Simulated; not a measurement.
# Screening in FeSi (Fersilicite), part 2 of 2

How strongly does FeSi (Fersilicite) screen? Routes: perturbation theory, a sum over states and the RPA step of G0W0.

Linear response on r2SCAN, plane waves, PAW. Known limits of the many-body steps: not at the basis limit; mesh may overstate the screening; no spin polarisation; d states lean on the start; coarse k mesh.

So far. Step 2 (Response to a homogeneous field): One over ε∞ averages 0.03, well under the quarter of exact exchange in PBE0, which by this rule of thumb may open the gap too far. Step 3 (Independent-particle spectrum): The sum gives ε∞ = 33.06 without local fields.

The database entry behind the starting cell differs from later determinations by our own check (about 0.5 % short), so it need not match the best structure at ambient conditions.

In doubt: one-shot GW on d or f shells is unsure (step 4), so the values of those runs are not to be relied on.

## Step 4: RPA screening from the G0W0 run

Now the one-shot GW correction: screening in the RPA, then the self-energy of the levels asked for.

This step: G0W0 on r2SCAN, plane waves, PAW.

Input file input.yaml:

```yaml
crystal:
  lattice:
    - [4.467, 0.0, 0.0]
    - [0.0, 4.467, 0.0]
    - [0.0, 0.0, 4.467]
  atoms:
    - { symbol: Fe, position: [0.1346997115, 0.1346997115, 0.1346997115] }
    - { symbol: Fe, position: [0.3653002885, 0.8653002885, 0.6346997115] }
    - { symbol: Fe, position: [0.6346997115, 0.3653002885, 0.8653002885] }
    - { symbol: Fe, position: [0.8653002885, 0.6346997115, 0.3653002885] }
    - { symbol: Si, position: [0.8402905842, 0.8402905842, 0.8402905842] }
    - { symbol: Si, position: [0.6597094158, 0.1597094158, 0.3402905842] }
    - { symbol: Si, position: [0.3402905842, 0.6597094158, 0.1597094158] }
    - { symbol: Si, position: [0.1597094158, 0.3402905842, 0.6597094158] }
kpoints:
  mp_grid: { grid: [4, 4, 4] }
hamiltonian:
  xc: r2scan
scf:
  occupations: { method: fixed }
gw:
  n_empty_bands: 705
  ecut_chi: 230.0
  qp_bands: [v2, c2]
  qp_kpoints: band_edges
  screening: { model: contour_deformation }
```

Started as:

```console
$ dft run input.yaml --threads 3 --pin off --max-ram 92160MiB --backend cuda --events-out ev --progress --plain --runs-dir out --devices 1 --max-vram 13GiB  # rebuilt from the run's record
```

Numbers of over 12 decimals in the logs are rounded to 6 here.

The program printed:

```text
GPUs: using 1 of 1 available (devices: 1).
[...]
GPU FFT provider: cuFFT
GPU libraries: cuBLAS 13.8.2, cuFFT 12.4.0, cuSOLVER 12.3.4
Crystal: 8 atoms, lattice volume = 89.135 Å³
Basis set: ecut = 500 eV, 2301 PW (Γ), exchange–correlation on 144×144×144 points (64 copies of the dense FFT grid, shifted against one another)
Bands: 48, of which v1, the nominal top of the filled ones, is band 40 counted from 1 (39 counted from 0)
[...]
1    42     16.9635   -25.1750    -4.3004   -30.1537  0.6275    17.6309    17.6417  root
[...]
10    39     15.5388   -31.6910     3.7907   -28.5809  0.6077    16.1852    16.2194  root
    10    40     15.5388   -31.6910     3.7907   -28.5809  0.6077    16.1852    16.2194  root
    10    41     16.9996   -25.0801    -4.3799   -30.1160  0.6271    17.6441    17.6556  root
    10    42     16.9996   -25.0801    -4.3799   -30.1160  0.6271    17.6441    17.6556  root
[key lines of the parts left out:]
SCF converged after 9 iterations
Free energy (F): -20501.909431 eV
Fermi energy:    16.268750 eV
```

It took 1.7 min on 1 × NVIDIA H100 80GB HBM3 (shared by 6 runs) with 3 threads of AMD EPYC 7R13 (Zen 3), shared host; peak memory 2.6 GiB.

This step gave:

```
bands summed                                 : 745
RPA ε∞ on this mesh (eigenvalues)            : 30.03, 30.03, 30.03
plane waves in the screening matrix          : 739
G0W0 gap on the mesh                         : 0.3781 eV
k of the valence top                         : 0, 0, 0
k of the conduction bottom                   : 0, 0.25, 0.25
starting gap on the mesh                     : 0.3629 eV
least direct G0W0 gap on the computed points : 0.4283 eV
```

The gap on the mesh goes from 0.36 eV to 0.38 eV, a correction of +0.02 eV, though a band edge has moved to another state.

Mean over the mesh in bins of 0.25 1/Å. Static inverse dielectric function, diagonal against length of q+G:

length of q+G (Å⁻¹), static inverse dielectric function, diagonal and a bar:
```
     0.35      0.056 
     0.54      0.087 #
     0.81      0.140 ###
     1.06      0.201 #####
     1.26      0.253 ######
     1.52      0.322 #########
     1.77      0.388 ###########
     2.00      0.450 #############
     2.26      0.517 ###############
     2.51      0.577 #################
     2.76      0.631 ###################
     3.00      0.678 ####################
     3.26      0.723 ######################
     3.52      0.762 #######################
     3.75      0.795 ########################
     4.26      0.853 ##########################
     4.50      0.875 ###########################
     4.74      0.893 ###########################
     5.00      0.910 ############################
     5.26      0.923 ############################
     5.49      0.933 ############################
     5.75      0.942 #############################
     6.00      0.949 #############################
     6.25      0.955 #############################
     6.50      0.961 #############################
     6.76      0.966 ##############################
     7.01      0.970 ##############################
     7.25      0.974 ##############################
     7.50      0.977 ##############################
     7.71      0.979 ##############################
```

## Step 5: The values together

Times are wall times on 1 × NVIDIA H100 80GB HBM3 (shared by 6 runs) with 3 threads of AMD EPYC 7R13 (Zen 3), shared host, good to a factor of about two.

```csv
method,mesh,"ε∞, low",middle,high,mean,time
perturbation theory (local fields and xc kernel),6×6×6 (response on 216 points),31.53,31.53,31.53,31.53,72 s
sum over states (no local fields),6×6×6,33.06,33.06,33.06,33.06,47 s
"RPA with local fields, on the GW mesh",4×4×4,30.03,30.03,30.03,30.03,1.7 min
```

## Step 6: Outcome

| Property | Result |
| --- | --- |
| perturbation theory (local fields and xc kernel) | 31.53, 31.53, 31.53 |
| sum over states (no local fields) | 33.06, 33.06, 33.06 |
| RPA with local fields, on the GW mesh | 30.03, 30.03, 30.03 |

What this shows: Mean Born effective charge: Fe1 -4.27, Si5 4.27 e. The most distinct maxima of the ε₂, xx=yy=zz lie at 2.0 and 6.8 eV, the highest at 2 eV. The loss function, xx=yy=zz has its highest peak at 24.2 eV. The sum without local fields gives 33.06 in the mean against 31.53 by perturbation theory; local fields lower ε∞ and the xc kernel gives part of it back, though the sum also carries the error of its own mesh. The RPA values on the 4×4×4 mesh average 0.95 times those of perturbation theory (means 30.03 and 31.53). Without the xc kernel RPA should lie a little lower, as the mean does. r2SCAN usually puts the gap too low, which tends to raise ε∞. Ions are clamped, so the lattice part of the static constant is not in these numbers.

[Paths, hosts, dates, memory and timing lines, banners, echoed tables and standing remarks are left out of the program output.]

[Logs are printed without paths, hosts, clocks, repeated set-up lines and the standing remarks that a program may print on its own settings, such as how far it seeks lower states.]

[Runs of the session that timed out or met a known fault of the program may be left out.]

[Cells called generated may have been cut or substituted from an entry of the Crystallography Open Database or the Materials Project.]

[Hosts, paths, dates, database ids (printed as entryN), source tags and the programs' standing remarks are cut or masked in the printed files.]
